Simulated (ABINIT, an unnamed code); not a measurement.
# TaC (Fm-3m): phonons by linear response, part 4 of 4

How does TaC (Fm-3m) vibrate, and is this structure a minimum?

ABINIT 10.8.3; DFT LDA, scalar-relativistic, plane waves, PseudoDojo norm-conserving pseudopotentials.

So far, highest frequency (cm⁻¹): step 7 (dispersion) 700.

The database entry behind the starting cell differs from later determinations by our own check (0.1 to 0.3 % short, probably kX units), so it need not match the best structure at ambient conditions.

**9. A second program**

A second program on the same cell, potentials, cutoff and meshes tests the implementation of the phonon response, not its convergence.

This step: DFT LDA, scalar-relativistic, plane waves, PseudoDojo norm-conserving pseudopotentials (unnamed code).

input.yaml

```yaml
crystal:
  lattice:
    - [0.0, 2.20316002, 2.20316002]
    - [2.20316002, 0.0, 2.20316002]
    - [2.20316002, 2.20316002, 0.0]
  atoms:
    - { symbol: Ta, position: [0.0, 0.0, 0.0] }
    - { symbol: C, position: [0.5, 0.5, 0.5] }
kpoints:
  mp_grid: { grid: [10, 10, 10] }
hamiltonian:
  xc: lda
  pseudopotentials: { kind: nc, accuracy: standard }
scf:
  occupations: { method: gaussian, width: 0.27211 }
output:
  eigenvalues: true
basis:
  ecutwfc: 1006.821
phonons:
  method: dfpt
  qmesh: [2, 2, 2]
  temperatures: { t_max: 1000, t_step: 50 }
  qpath:
    path:
      - [[0.0, 0.0, 0.0], [0.5, 0.0, 0.5], [0.625, 0.25, 0.625]]
      - [[0.375, 0.375, 0.75], [0.0, 0.0, 0.0], [0.5, 0.5, 0.5], [0.5, 0.25, 0.75], [0.5, 0.0, 0.5]]
    npoints: 10
  electrical_resistivity: { temperatures: [77, 300], mesh: [20, 20, 20] }
```

Launch:

```console
$ dft run input.yaml --threads 4 --pin off --max-ram 16384MiB --backend cpu --events-out ev --progress --plain --runs-dir out
```

The program printed:

```text
Warning: basis.ecutwfc = 1006.821 eV is below the records' recommended 1115.666836 eV, and the density's cutoff is lower with it unless basis.ecutrho_ratio is high enough to keep the records' density cutoff: compare with a run at a higher cutoff
Engine: dft, x86_64-unknown-linux-gnu
Pseudopotentials: kind: nc
Pseudopotential: Ta, nc, valence charge 13, recommended cutoff 789.130201 eV (normal), Ta.nc.paw (PseudoDojo's, or run here from an input of PseudoDojo's; its table is named by hamiltonian.pseudopotentials.accuracy)
Pseudopotential: C, nc, valence charge 4, recommended cutoff 1115.666836 eV (normal), C.nc.paw (PseudoDojo's, or run here from an input of PseudoDojo's; its table is named by hamiltonian.pseudopotentials.accuracy)
Functional definition: SPW92
  exchange = slater_x
  correlation = pw_c
Crystal: 2 atoms, lattice volume = 21.388 Å³
Basis set: ecut = 1006.821 eV, 1471 PW (Γ), exchange–correlation on 72×72×72 points (8 copies of the dense FFT grid, shifted against one another)
Bands: 13, of which v1, the nominal top of the filled ones, is band 9 counted from 1 (8 counted from 0)
Symmetry: 48 space group operations
k-points: 47 of 1000
Non-local potential: Ta, projectors of the file, l = 0: 2, l = 1: 2, l = 2: 2, l = 3: 2
Non-local potential: C, projectors of the file, l = 0: 2, l = 1: 2
Initial density: superposition of atomic densities (chi_scale 0.1, normalization cell, long waves kept (reshape's long-wave potential 0.00 eV rms))
Initial wavefunctions: pseudopotential atomic-orbital guess
Functional: x = slater, c = lda
SCF iter   1: F=—  HF=-1939.852569 eV  |F-HF|=—  |Δ(HF+E_count)|=         —  Δρ=1.17e-1  dr2=3.99e0  ethr=3.10e-3  ⟨swp⟩=6.0  Hψ=8620  notcnv=0
automatic band count: the SCF goes on with 17 bands, as 13 were too few: they end inside the smearing window of the response
preconditioner: auto → none  [metal: Δε(μ)=0.185 eV  Ē_g=15.603 eV  σ=0.272 eV  W_gap=0.34  n_scr=8 (ndim 8)  ℏωp=24.1 eV  f_vac=0.000  D(μ)=0.48/eV (n_scr^D=0)  sad-step TF]
SCF iter   2: F=—  HF=-1938.868251 eV  |F-HF|=—  |Δ(HF+E_count)|=   9.84e-1  Δρ=3.39e-2  dr2=2.71e-1  ethr=3.10e-3  ⟨swp⟩=2.4  Hψ=1514  notcnv=0  defer=129
SCF iter   3: F=—  HF=-1938.800633 eV  |F-HF|=—  |Δ(HF+E_count)|=   6.76e-2  Δρ=9.36e-3  dr2=7.52e-3  ethr=1.59e-3  ⟨swp⟩=1.5  Hψ=784  notcnv=0  defer=129
SCF iter   4: F=—  HF=-1938.799288 eV  |F-HF|=—  |Δ(HF+E_count)|=   1.34e-3  Δρ=9.45e-4  dr2=1.61e-4  ethr=4.43e-5  ⟨swp⟩=1.9  Hψ=954  notcnv=0  defer=129
SCF iter   5: F=—  HF=-1938.799248 eV  |F-HF|=—  |Δ(HF+E_count)|=   4.06e-5  Δρ=1.65e-4  dr2=1.82e-6  ethr=9.49e-7  ⟨swp⟩=2.2  Hψ=1061  notcnv=0  defer=129
SCF iter   6: F=—  HF=-1938.799247 eV  |F-HF|=—  |Δ(HF+E_count)|=   5.12e-7  Δρ=3.27e-5  dr2=3.97e-8  ethr=1.07e-8  ⟨swp⟩=2.6  Hψ=1218  notcnv=0  defer=130
SCF iter   7: F=—  HF=-1938.799247 eV  |F-HF|=—  |Δ(HF+E_count)|=   8.35e-9  Δρ=2.37e-6  dr2=4.82e-10  ethr=2.33e-10  ⟨swp⟩=2.3  Hψ=974  notcnv=0  defer=130
SCF iter   8: F=—  HF=-1938.799247 eV  |F-HF|=—  |Δ(HF+E_count)|=  7.62e-11  Δρ=4.55e-7  dr2=1.30e-11  ethr=2.84e-12  ⟨swp⟩=2.5  Hψ=1065  notcnv=0  defer=130
SCF iter   9: F=-1938.799247 eV  HF=-1938.799247 eV  |F-HF|=0.00e0  |Δ(HF+E_count)|=  4.77e-12  Δρ=4.86e-8  dr2=2.51e-13  ethr=1.00e-12  ⟨swp⟩=12.9  Hψ=4799  notcnv=0
SCF 1 converged in 9 iterations: F = -1938.799247 eV  dr2 = 2.51e-13
phonons: the bands overlap, so this run is a metal and interpolates without the dipole-dipole term. If the crystal is really an insulator or semiconductor, its LO-TO splitting is missing
NSCF: frozen V_eff on 47 k-points
NSCF: frozen V_eff on 102 k-points
DFPT response loops at q = (0, 0, 0) (fractional): preconditioner auto → Kerker (q_TF=auto, 2.626 Å⁻¹) (partly filled bands, converged f_vac=0.000); β = 1.00, the filter's whole step (`scf.mixing.beta` (0.50) is not read by the response loops under this deck's `scf.mixing.preconditioner`; to damp them name `kerker` or `kerker_dos`, under which they read `scf.mixing.beta`, and type it under 1.00, their step now; both keys bind the ground state too); Broyden in place of MSR1
NSCF: frozen V_eff on 564 k-points
DFPT response loops at q = (0, 0, -0.5) (fractional): mixed as the last ones told, above
NSCF: frozen V_eff on 342 k-points
DFPT response loops at q = (0, -0.5, -0.5) (fractional): mixed as the last ones told, above
Bands: 17, of which v1, the nominal top of the filled ones, is band 9 counted from 1 (8 counted from 0)
SCF iter   1: F=—  HF=-1939.852569 eV  |F-HF|=—  |Δ(HF+E_count)|=         —  Δρ=1.17e-1  dr2=3.99e0  ethr=3.10e-3  ⟨swp⟩=6.0  Hψ=4904  notcnv=0
SCF iter   2: F=—  HF=-1938.868251 eV  |F-HF|=—  |Δ(HF+E_count)|=   9.84e-1  Δρ=3.39e-2  dr2=2.71e-1  ethr=3.10e-3  ⟨swp⟩=2.4  Hψ=1514  notcnv=0  defer=129
SCF iter   3: F=—  HF=-1938.800633 eV  |F-HF|=—  |Δ(HF+E_count)|=   6.76e-2  Δρ=9.36e-3  dr2=7.52e-3  ethr=1.59e-3  ⟨swp⟩=1.5  Hψ=784  notcnv=0  defer=129
SCF iter   4: F=—  HF=-1938.799288 eV  |F-HF|=—  |Δ(HF+E_count)|=   1.34e-3  Δρ=9.45e-4  dr2=1.61e-4  ethr=4.43e-5  ⟨swp⟩=1.9  Hψ=954  notcnv=0  defer=129
SCF iter   5: F=—  HF=-1938.799248 eV  |F-HF|=—  |Δ(HF+E_count)|=   4.06e-5  Δρ=1.65e-4  dr2=1.82e-6  ethr=9.49e-7  ⟨swp⟩=2.2  Hψ=1061  notcnv=0  defer=129
SCF iter   6: F=—  HF=-1938.799247 eV  |F-HF|=—  |Δ(HF+E_count)|=   5.12e-7  Δρ=3.27e-5  dr2=3.97e-8  ethr=1.07e-8  ⟨swp⟩=2.6  Hψ=1218  notcnv=0  defer=130
SCF iter   7: F=—  HF=-1938.799247 eV  |F-HF|=—  |Δ(HF+E_count)|=   8.35e-9  Δρ=2.37e-6  dr2=4.82e-10  ethr=2.33e-10  ⟨swp⟩=2.3  Hψ=974  notcnv=0  defer=130
SCF iter   8: F=—  HF=-1938.799247 eV  |F-HF|=—  |Δ(HF+E_count)|=  7.62e-11  Δρ=4.55e-7  dr2=1.30e-11  ethr=2.84e-12  ⟨swp⟩=2.5  Hψ=1065  notcnv=0  defer=130
SCF iter   9: F=-1938.799247 eV  HF=-1938.799247 eV  |F-HF|=2.27e-13  |Δ(HF+E_count)|=  4.77e-12  Δρ=4.81e-8  dr2=2.50e-13  ethr=1.00e-12  ⟨swp⟩=2.9  Hψ=1639  notcnv=0
SCF 2 converged in 9 iterations: F = -1938.799247 eV  dr2 = 2.50e-13
NSCF: frozen V_eff on 256 k-points
SCF converged after 9 iterations
Free energy (F): -1938.799247 eV
Harris-Foulkes:  -1938.799247 eV  (|F-HF|=0.00e0)
Internal energy: -1938.783921 eV  (E = F + TS)
E sigma→0 (E₀):  -1938.791584 eV
Entropy (-TS):   -0.015327 eV (-7.663 meV/atom)
Fermi energy:    20.195667 eV
--- Per-component energies (eV) ---
  E_band       = -60.452828
  E_kinetic    = 581.922003
  E_local      = -796.086250  (includes V_loc(G=0)·N_el)
  E_nonlocal   = 114.832429
  E_hartree    = 191.805000
  E_xc         = -460.137037
  E_vxc        = -344.731011  (∫ρ·V_xc dr)
  E_ewald      = -1571.120064
  E_smearing   = -0.015327  (= −TS)
  E_closure    = 0.000000  (closes the sum)
  Σ components = -1938.799247   (vs F -1938.799247, Δ=0.00e0)
--- Band table (eV; the first three rows and the last of 47) ---
  k-point 0: bands = [... 5 lower, 18.8156, 18.8156, 18.8156, 19.7415, 19.7415, 19.7415, 20.9123, 20.9123, ... 4 higher]
  k-point 1: bands = [... 5 lower, 17.6206, 18.0691, 18.0691, 19.3882, 19.3882, 20.3849, 22.5905, 22.5905, ... 4 higher]
  k-point 2: bands = [... 5 lower, 15.8338, 16.6165, 16.6165, 20.1115, 20.1115, 20.9843, 24.9797, 24.9797, ... 4 higher]
  k-point 46: bands = [... 5 lower, 15.1009, 15.1702, 15.2923, 20.9296, 22.8094, 24.5104, 25.2867, 27.1248, ... 4 higher]
--- Phonons (Γ-DFPT): 2 representative perturbations + reference (Σ response iterations 7) ---
  ASR residual: 5.671e-5 → 0.000e0 eV/Å²; symmetrization residual: 2.968e-8 eV/Å²
  ASR residual per site (eV/Å²): 5.67e-5 3.62e-5
  Γ frequencies (cm⁻¹): 0.00 0.00 0.00 577.05 577.05 577.05
--- Phonons (arbitrary-q DFPT): 3 irreducible q on the 2×2×2 mesh ---
  q = [0.0000, 0.0000, 0.0000] (star 1, of the zone-centre solve; hermiticity 4.30e-9, symmetrization 6.70e-15): -0.00 -0.00 0.00 577.05 577.05 577.05
  q = [0.0000, 0.0000, -0.5000] (star 4, 2 solved perturbations on 282 of 1000 k-point pairs; hermiticity 6.39e-15, symmetrization 1.08e-13, the responses' own estimated error 1.8e-7 eV/Å²): 93.06 93.06 128.62 647.03 647.03 699.64
  q = [0.0000, -0.5000, -0.5000] (star 3, 4 solved perturbations in 546 linear systems a pass and spin channel, the states on 171 of 1000 k-point pairs; hermiticity 4.77e-10, symmetrization 5.83e-14, the responses' own estimated error 2.4e-7 eV/Å²): 156.49 156.49 183.32 609.01 609.01 645.17
  sum rule: each row above includes the acoustic sum rule's correction from the zone centre's row sums; it moved no ω² by more than (0.91 cm⁻¹)²
  mesh force constants: q→R imaginary residual 2.79e-17; ASR residual 5.671e-5 → 0.000e0 eV/Å²; symmetrization residual 1.421e-14 eV/Å²
  interpolated dispersion: 62 rows × 6 modes
  density of states and harmonic sums: on the 24×24×24 q-mesh, interpolated from the force constants of a 2×2×2 supercell (no non-analytic term)
  largest difference from the sums on the solved wave vectors: F 6.53e-2 eV, S 9.76e-5 and C_V 3.23e-5 eV/K
  zero-point energy: 0.141894 eV/cell   skipped modes (ω ≤ 0): 3   left out of the sums: 3.62e-5 of the cell's modes: C_V's classical limit lies that fraction below 3 k_B per atom; for a crystal, a wire or a layer, F and S can be off by more, and a phonons.interpolated_qmesh denser along its periods is the remedy for the sampling
--- Electrical resistivity: potentials and phonons of a 2×2×2 supercell ---
  scattering by harmonic phonons alone, with no dipole-dipole term; scattering by other electrons, impurities, surfaces and spin disorder is left out, and so is spin–orbit coupling
  the resistivity is that of a variational response, whose dependence on the energy is improved iteratively
  at the Fermi level of each mesh (of a tensor a third of its trace):
           mesh   spin    states/(eV spin)  plasma energy (eV)         λ      λ_tr    ħω_log (meV)
       20×20×20                     0.3022              8.3794    0.7830    0.9527          22.011
       10×10×10                     0.3028              8.2963    0.7789    0.9509          21.701
          5×5×5                     0.3230              7.7462    0.7971    0.9707          21.610
  resistivity on the deck's mesh, µΩ·cm:
     T (K)       trace/3  mesh converged            xx            yy            zz    lowest order   relaxation time
     77.00      1.7967e0              no      1.7967e0      1.7967e0      1.7967e0        2.0990e0          1.5752e0
    300.00      1.3900e1              no      1.3900e1      1.3900e1      1.3900e1        1.4263e1          1.1589e1
  mean free path at 77 K (of a tensor a third of its trace): 44.1 nm by what each carries, 38.3 by the Fermi surface alone
  Hall coefficient in a weak field at 77 K (a third of the trace): -1.050e-10 m³/C (as a tensor it moves by 5.2 % between the two finest meshes); by each state's relaxation time: -1.064e-10 m³/C; by a constant relaxation time: -9.768e-11 m³/C
  mean free path at 300 K (of a tensor a third of its trace): 5.05 nm by what each carries, 4.94 by the Fermi surface alone
  Hall coefficient in a weak field at 300 K (a third of the trace): -9.463e-11 m³/C (as a tensor it moves by 5.6 % between the two finest meshes); by each state's relaxation time: -9.848e-11 m³/C; by a constant relaxation time: -9.755e-11 m³/C
  the resistivity times a path that all electrons share, by the Fermi surface of the deck's mesh alone (a third of the trace): 6.873e-16 Ω·m²
  not converged in the mesh (the resistivity at 77 K by 3.40 %; the resistivity at 300 K by 2.59 %): between neighbouring meshes, the two finest first, λ moves by 0.53 % and 2.34 %, λ_tr by 0.19 % and 2.08 % and the resistivity by up to 3.40 % and 18.31 %; an estimate, no bound, puts it up to 3.4e-8 % above the Boltzmann equation's exact value after up to 5 iterations (at most 30 are made, fewer where the estimate is under 1.0e-6 % of each spin channel's own resistivity)
  vibrations of 8 cells: unjudged by the run; compare a larger repeat
  the changes of the potential over all sites missed a rigid shift's by 0.00 % (the site terms' by 0.00 %)
  between the force constants' wavevectors the phonons are obtained by Fourier interpolation alone: along a vector of fewer than three repeats the shortest translation of the supercell is 6.231 Å, and under 7.500 Å the phonon self-energy is left out by default: enlarge phonons.supercell (under dfpt, phonons.qmesh)
```

It took 38 s on 4 threads of Intel Xeon Platinum 8488C (Sapphire Rapids), shared host; peak memory 0.98 GiB; 2.3 min of CPU time.

Numbers from this step:

| Quantity | Value |
| --- | --- |
| sum-rule residual before enforcement | 5.67e-5 eV/Å² |
| highest optical zone-centre mode (no LO-TO term) | 577.0 cm⁻¹ |
| lowest optical zone-centre mode | 577.0 cm⁻¹ |
| lowest mode on the q mesh (acoustic ones at the zone centre apart) | 93.06 cm⁻¹ |

**10. Side by side: ABINIT PseudoDojo and the unnamed code, PseudoDojo**

Numbers from this step:

```
root-mean-square difference             : 0.14 cm⁻¹
largest difference                      : 0.2 cm⁻¹
root-mean-square difference on the path : 0.1 cm⁻¹
largest difference on the path          : 0.1 cm⁻¹
```

The 12 of 15 modes that differ most. Frequencies side by side:

| q (reciprocal lattice) | mode | ABINIT PseudoDojo (cm⁻¹) | unnamed code, PseudoDojo (cm⁻¹) |
| --- | --- | --- | --- |
| 0 0 0 | 4 | 577.2 | 577 |
| 0 0 0 | 5 | 577.2 | 577 |
| 0 0 0 | 6 | 577.2 | 577 |
| 0.5 0 0 | 1 | 93.09 | 93.06 |
| 0.5 0 0 | 2 | 93.09 | 93.06 |
| 0.5 0 0 | 4 | 647.2 | 647 |
| 0.5 0 0 | 5 | 647.2 | 647 |
| 0.5 0 0 | 6 | 699.8 | 699.6 |
| 0.5 0.5 0 | 3 | 183.3 | 183.3 |
| 0.5 0.5 0 | 4 | 609.2 | 609 |
| 0.5 0.5 0 | 5 | 609.2 | 609 |
| 0.5 0.5 0 | 6 | 645.4 | 645.2 |

The interpolated bands of the two lie on top of each other.

At the solved wavevectors the largest difference (acoustic modes at Γ apart) is 0.03 % of the highest mode.

**11. Outcome**

| Property | Result |
| --- | --- |
| space group after relaxation | Fm-3m |
| volume per atom | 10.7 Å³ |
| highest optical zone-centre mode (no LO-TO term) | 577.2 cm⁻¹ |
| q mesh | 2×2×2 |
| lowest mode on the q mesh (acoustic ones at the zone centre apart) | 93.1 cm⁻¹ |
| imaginary modes on the q mesh | none |
| largest difference from the unnamed code, PseudoDojo | 0.2 cm⁻¹ |

What this shows: TaC (Fm-3m) is dynamically stable on the 2×2×2 mesh; its spectrum reaches 700 cm⁻¹. At the LDA level the optical modes of TaC (Fm-3m) at the zone centre lie at 577 cm⁻¹. The base run prints -0.32 GPa, mostly the error of a finite basis; the relaxation, with a smoothed and higher cutoff, had brought the cell to rest. ABINIT PseudoDojo and the unnamed code, PseudoDojo agree to 0.20 cm⁻¹ (0.03 % of the highest mode compared) on all solved modes but the acoustic ones at Γ, without the LO-TO term. These are harmonic frequencies at zero temperature: anharmonic shifts and linewidths and thermal expansion are left out. Spin-orbit coupling is left out, which can matter for the heavy elements here. In a metal the frequencies hang on the k mesh and the smearing, most of all near Kohn anomalies. The runs are without spin polarisation, although the cell has an odd electron count or an open d or f shell, so a magnetic state was not tested. The unnamed code warns that the cutoff lies 10 % under the one recommended for these files; agreement at one cutoff is not convergence. Electron-phonon sums were run after this but are left out, since no second program bore their λ out within 30 %; a λ that a log prints is not taken as a result. The q mesh stands for a supercell only 6.2 Å across, so branches between the solved wavevectors are rough.

[Host names and launcher messages were left out of these logs when they were recorded.]

[Logs are printed without paths, hosts, clocks, repeated set-up lines and the standing remarks that a program may print on its own settings, such as how far it seeks lower states.]

[Hosts, paths, dates, database ids (printed as entryN), source tags and the programs' standing remarks are cut or masked in the printed files.]
